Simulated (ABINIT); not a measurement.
# How the form of the self-energy moves the gap of PtSe2 (P-3m1), part 2 of 2

How much does the gap of PtSe2 (P-3m1) depend on the approximation to the self-energy?

ABINIT 10.8.3; PBE and many-body steps on it, plane waves. Known limits of the many-body steps: not at the basis limit; exchange with frozen shells missing; no spin polarisation; d states lean on the start; no spin-orbit coupling; coarse k mesh.

So far. Step 5 (G0W0, Hybertsen-Louie plasmon pole): Against G0W0 in ABINIT (3×3×2 mesh, 232 bands, screening to 190.5 eV, Godby-Needs plasmon pole), the gap moves by +0.100 eV. Step 6 (G0W0, von der Linden-Horsch plasmon pole): Against G0W0 in ABINIT (3×3×2 mesh, 232 bands, screening to 190.5 eV, Godby-Needs plasmon pole), the gap moves by +0.200 eV.

## Step 7: G0W0, Engel-Farid plasmon pole

Level of this step: G0W0 on PBE, plane waves, norm-conserving pseudopotentials (ABINIT).

Contents of run.abi:

```
acell 3*1.0 Angstrom
rprim 
  3.717306547987 0.000000000003 0.000000000000
  -1.858653273996 3.219281904210 0.000000000000
  0.000000000000 0.000000000000 5.820074020000
ntypat 2
znucl 78 34
natom 3
typat 1 2 2
xred 
  0.000000000000 0.000000000000 0.000000000000
  0.666666666667 0.333333333333 0.774611840000
  0.333333333333 0.666666666667 0.225388160000
pp_dirpath "pseudos"
pseudos "Pt.upf, Se.upf"
ecut 39
ngkpt 3 3 2
nshiftk 1
shiftk 0 0 0
kptopt 1
chksymbreak 0
istwfk *1
occopt 1
irdwfk 1
optdriver 4
nband 232
gwcalctyp 0
ecutsigx 39
symsigma 1
nkptgw 3
kptgw 
  0.0000000000 0.0000000000 0.0000000000
  0.3333333333 0.3333333333 0.0000000000
  0.3333333333 0.0000000000 0.5000000000
bdgw 
  23 27
  24 27
  24 27
ecuteps 7
irdscr 1
ppmodel 4
indata_prefix "in"
outdata_prefix "out"
tmpdata_prefix "tmp"
```

Started as:

```sh
$ OMP_NUM_THREADS=1 mpirun -n 8 abinit run.abi > log
```

What it wrote:

```text
.Version 10.8.3 of ABINIT. v10.8.2 released Aug 2026.

 Symmetries : space group P-3 m 1 (#164); Bravais hP (primitive hexag.)
[... echo of the input left out ...]
== DATASET  1 ==================================================================
-   mpi_nproc: 8, omp_nthreads: 1 (-1 if OMP is not activated)

--- !DatasetInfo
iteration_state: {dtset: 1, }
dimensions: {natom: 3, nkpt: 6, mband: 232, nsppol: 1, nspinor: 1, nspden: 1, mpw: 5484, }
cutoff_energies: {ecut:  39.0, pawecutdg:  -1.0, }
[...]
Band     E0 <VxcDFT>   SigX SigC(E0)      Z dSigC/dE  Sig(E)    E-E0       E
[...]
26   7.110 -16.854 -14.041  -2.908   0.804  -0.244 -16.931  -0.077   7.034
       27   7.794 -16.632 -13.792  -2.979   0.801  -0.248 -16.743  -0.112   7.682

== END DATASET(S) ==============================================================
================================================================================

 -outvars: echo values of variables after computation  --------
           etotal      0.0000000000E+00
            nband         232
             nkpt           6
          spgroup         164
 [... the other variables as echoed above ...]

 Calculation completed.
```

Wall time 21 s (8 MPI ranks of Intel Xeon Platinum 8259CL at 2.50GHz (Skylake/Cascade Lake), shared host); peak memory 1.7 GiB; 2.7 min of CPU time.

Numbers from this step:

| Item | Value |
| --- | --- |
| G0W0 gap on the points computed | 2.048 eV |
| starting gap on the mesh | 0.7371 eV |
| k of the valence top | 0, 0, 0 |
| k of the conduction bottom | 0.3333, 0.3333, 0 |
| least direct G0W0 gap on the computed points | 2.798 eV |

Against G0W0 in ABINIT (3×3×2 mesh, 232 bands, screening to 190.5 eV, Godby-Needs plasmon pole), the gap moves by +0.013 eV.

## Step 8: One-shot SEX

This step: one-shot SEX on PBE, plane waves, norm-conserving pseudopotentials.

Edit run.abi of step 7 so:

```diff
@@ -26,3 +26,3 @@
 nband 232
-gwcalctyp 0
+gwcalctyp 6
 ecutsigx 39
@@ -40,3 +40,2 @@
 irdscr 1
-ppmodel 4
 indata_prefix "in"
```

What it wrote:

```text
.Version 10.8.3 of ABINIT. v10.8.2 released Aug 2026.

 Symmetries : space group P-3 m 1 (#164); Bravais hP (primitive hexag.)
[... echo of the input left out ...]
== DATASET  1 ==================================================================
-   mpi_nproc: 8, omp_nthreads: 1 (-1 if OMP is not activated)

--- !DatasetInfo
iteration_state: {dtset: 1, }
dimensions: {natom: 3, nkpt: 6, mband: 232, nsppol: 1, nspinor: 1, nspden: 1, mpw: 5484, }
cutoff_energies: {ecut:  39.0, pawecutdg:  -1.0, }
[...]
Band     E0 <VxcDFT>   SigX SigC(E0)      Z dSigC/dE  Sig(E)    E-E0       E
[...]
26   7.110 -16.854 -14.041   7.363   1.000   0.000  -6.678  10.176  17.287
       27   7.794 -16.632 -13.792   7.352   1.000   0.000  -6.441  10.191  17.985

== END DATASET(S) ==============================================================
================================================================================

 -outvars: echo values of variables after computation  --------
           etotal      0.0000000000E+00
            nband         232
             nkpt           6
          spgroup         164
 [... the other variables as echoed above ...]

 Calculation completed.
```

Wall time 5.6 s (8 MPI ranks); peak memory 0.4 GiB.

This step gave:

```
quasiparticle gap on the points computed              : 2.455 eV
starting gap on the mesh                              : 0.7371 eV
k of the valence top                                  : 0.3333, 0.3333, 0
k of the conduction bottom                            : 0.3333, 0.3333, 0
least direct quasiparticle gap on the computed points : 2.455 eV
```

Against G0W0 in ABINIT (3×3×2 mesh, 232 bands, screening to 190.5 eV, Godby-Needs plasmon pole), the gap moves by +0.420 eV.

## Step 9: One-shot COHSEX

This step: one-shot COHSEX on PBE, plane waves, norm-conserving pseudopotentials.

Edit run.abi of step 8 so:

```diff
@@ -26,3 +26,3 @@
 nband 232
-gwcalctyp 6
+gwcalctyp 7
 ecutsigx 39
```

What it wrote:

```text
.Version 10.8.3 of ABINIT. v10.8.2 released Aug 2026.

 Symmetries : space group P-3 m 1 (#164); Bravais hP (primitive hexag.)
[... echo of the input left out ...]
== DATASET  1 ==================================================================
-   mpi_nproc: 8, omp_nthreads: 1 (-1 if OMP is not activated)

--- !DatasetInfo
iteration_state: {dtset: 1, }
dimensions: {natom: 3, nkpt: 6, mband: 232, nsppol: 1, nspinor: 1, nspden: 1, mpw: 5484, }
cutoff_energies: {ecut:  39.0, pawecutdg:  -1.0, }
[...]
Band     E0 <VxcDFT>   SigX SigC(E0)      Z dSigC/dE  Sig(E)    E-E0       E
[...]
26   7.110 -16.854 -14.041  -4.650   1.000   0.000 -18.691  -1.837   5.273
       27   7.794 -16.632 -13.792  -4.640   1.000   0.000 -18.432  -1.801   5.993

== END DATASET(S) ==============================================================
================================================================================

 -outvars: echo values of variables after computation  --------
           etotal      0.0000000000E+00
            nband         232
             nkpt           6
          spgroup         164
 [... the other variables as echoed above ...]

 Calculation completed.
```

It took 5.1 s on 8 MPI ranks; peak memory 0.77 GiB.

This step gave:

- quasiparticle gap on the points computed: 2.155 eV
- starting gap on the mesh: 0.7371 eV
- k of the valence top: 0, 0, 0
- k of the conduction bottom: 0.3333, 0.3333, 0
- least direct quasiparticle gap on the computed points: 3.191 eV

Against G0W0 in ABINIT (3×3×2 mesh, 232 bands, screening to 190.5 eV, Godby-Needs plasmon pole), the gap moves by +0.120 eV.

## Step 10: One-shot Hartree-Fock

This step: one-shot Hartree-Fock on PBE, plane waves, norm-conserving pseudopotentials.

Edit run.abi of step 9 so:

```diff
@@ -25,4 +25,4 @@
 optdriver 4
-nband 232
-gwcalctyp 7
+nband 29
+gwcalctyp 5
 ecutsigx 39
@@ -38,4 +38,4 @@
   24 27
-ecuteps 7
-irdscr 1
+ixc_sigma 40
+fftgw 31
 indata_prefix "in"
```

What it wrote:

```text
.Version 10.8.3 of ABINIT. v10.8.2 released Aug 2026.

 Symmetries : space group P-3 m 1 (#164); Bravais hP (primitive hexag.)
[... echo of the input left out ...]
== DATASET  1 ==================================================================
-   mpi_nproc: 8, omp_nthreads: 1 (-1 if OMP is not activated)

--- !DatasetInfo
iteration_state: {dtset: 1, }
dimensions: {natom: 3, nkpt: 6, mband: 29, nsppol: 1, nspinor: 1, nspden: 1, mpw: 5484, }
cutoff_energies: {ecut:  39.0, pawecutdg:  -1.0, }
[...]
Band     E0 <VxcDFT>   SigX SigC(E0)      Z dSigC/dE  Sig(E)    E-E0       E
[...]
26   7.110 -16.854 -14.041   0.000   1.000   0.000 -14.041   2.813   9.923
       27   7.794 -16.632 -13.792   0.000   1.000   0.000 -13.792   2.839  10.633

== END DATASET(S) ==============================================================
================================================================================

 -outvars: echo values of variables after computation  --------
           etotal      0.0000000000E+00
            nband          29
             nkpt           6
          spgroup         164
 [... the other variables as echoed above ...]

 Calculation completed.
```

It took 6.8 s on 8 MPI ranks; peak memory 1 GiB.

Numbers from this step:

```
quasiparticle gap on the points computed              : 6.079 eV
starting gap on the mesh                              : 0.7371 eV
k of the valence top                                  : 0, 0, 0
k of the conduction bottom                            : 0.3333, 0.3333, 0
least direct quasiparticle gap on the computed points : 7.257 eV
```

Against G0W0 in ABINIT (3×3×2 mesh, 232 bands, screening to 190.5 eV, Godby-Needs plasmon pole), the gap moves by +4.044 eV.

## Step 11: Side by side

Times are wall times on 8 MPI ranks of Intel Xeon Platinum 8259CL at 2.50GHz (Skylake/Cascade Lake), shared host, good to a factor of about two. A run's time includes the screening step that it read.

| run | mesh | bands | screening cutoff (eV) | DFT gap (eV) | gap on the mesh (eV) | direct (eV) | ε∞ used | time |
| --- | --- | --- | --- | --- | --- | --- | --- | --- |
| G0W0, Godby-Needs plasmon pole | 3×3×2 | 232 | 190.5 | 0.737 | 2.035 | 2.753 | 10.93 | 2.2 min |
| G0W0, Hybertsen-Louie plasmon pole | 3×3×2 | 232 | 190.5 | 0.737 | 2.135 | 2.893 | 10.93 | 2.3 min |
| G0W0, von der Linden-Horsch plasmon pole | 3×3×2 | 232 | 190.5 | 0.737 | 2.235 | 2.842 | 10.93 | 1.9 min |
| G0W0, Engel-Farid plasmon pole | 3×3×2 | 232 | 190.5 | 0.737 | 2.048 | 2.798 | 10.93 | 1.9 min |
| one-shot SEX | 3×3×2 | 232 | 190.5 | 0.737 | 2.455 | 2.455 | 10.93 | 98 s |
| one-shot COHSEX | 3×3×2 | 232 | 190.5 | 0.737 | 2.155 | 3.191 | 10.93 | 97 s |
| one-shot Hartree-Fock | 3×3×2 | - | - | 0.737 | 6.079 | 7.257 | - | 6.8 s |

## Step 12: Results

```yaml
g0w0_godby_needs_plasmon_pole: 2.035 eV
g0w0_hybertsen_louie_plasmon_pole: 2.135 eV
g0w0_von_der_linden_horsch_plasmon_pole: 2.235 eV
g0w0_engel_farid_plasmon_pole: 2.048 eV
one_shot_sex: 2.455 eV
one_shot_cohsex: 2.155 eV
one_shot_hartree_fock: 6.079 eV
known_limits: not at the basis limit; exchange with frozen shells missing; no spin polarisation; d states lean on the start; no spin-orbit coupling; coarse k mesh
```

G0W0, Hybertsen-Louie plasmon pole: +0.100 eV against G0W0, Godby-Needs plasmon pole. G0W0, von der Linden-Horsch plasmon pole: +0.200 eV against G0W0, Godby-Needs plasmon pole. G0W0, Engel-Farid plasmon pole: +0.013 eV against G0W0, Godby-Needs plasmon pole. One-shot SEX: +0.420 eV against G0W0, Godby-Needs plasmon pole. One-shot COHSEX: +0.120 eV against G0W0, Godby-Needs plasmon pole. One-shot Hartree-Fock: +4.044 eV against G0W0, Godby-Needs plasmon pole. Bare exchange alone opens the gap to 6.08 eV; against G0W0, correlation takes back 4.04 eV. Bands and cutoff are finite, so the gap is not at the basis limit. The miss can reach some tenths of an eV and take either sign; the mesh is an error of its own. In the G0W0 runs levels were corrected at 3 k points alone, so a gap called «on the mesh» is the least over those, and an edge elsewhere would be missed. The 3×3×2 mesh is coarse for this cell, which bears on the long-range parts of exchange and screening. The norm-conserving file of at least one element keeps a d shell over frozen s and p shells of the same row. Exchange with those shells is missing from the self-energy, an error of 0.3 to 0.9 eV in cases checked, whose sign depends on which edge lies on those atoms. The runs have no spin polarisation. For a closed low-spin shell that is the natural state; where a d or f shell is open it is a constraint, and the gap is then not the crystal's own. With d states at the gap, one-shot GW leans hard on its start. The many-body steps are scalar-relativistic: spin-orbit coupling is not in them.

[Paths, hosts, dates, memory and timing lines, banners, echoed tables and standing remarks are left out of the program output.]

[Logs are printed without paths, hosts, clocks, repeated set-up lines and the standing remarks that a program may print on its own settings, such as how far it seeks lower states.]

[Runs of the session that timed out or met a known fault of the program may be left out.]

[Hosts, paths, dates, database ids (printed as entryN), source tags and the programs' standing remarks are cut or masked in the printed files.]

[G0W0 gaps are taken among the corrected bands and points alone; a level outside them can change the order at an edge.]

[Where the unnamed code stands beside ABINIT at settings called matched, ABINIT's density can come from a denser mesh and the files from another edition; pairs whose starting gaps differed by over 0.03 eV were left out, so agreement reads better than it is.]
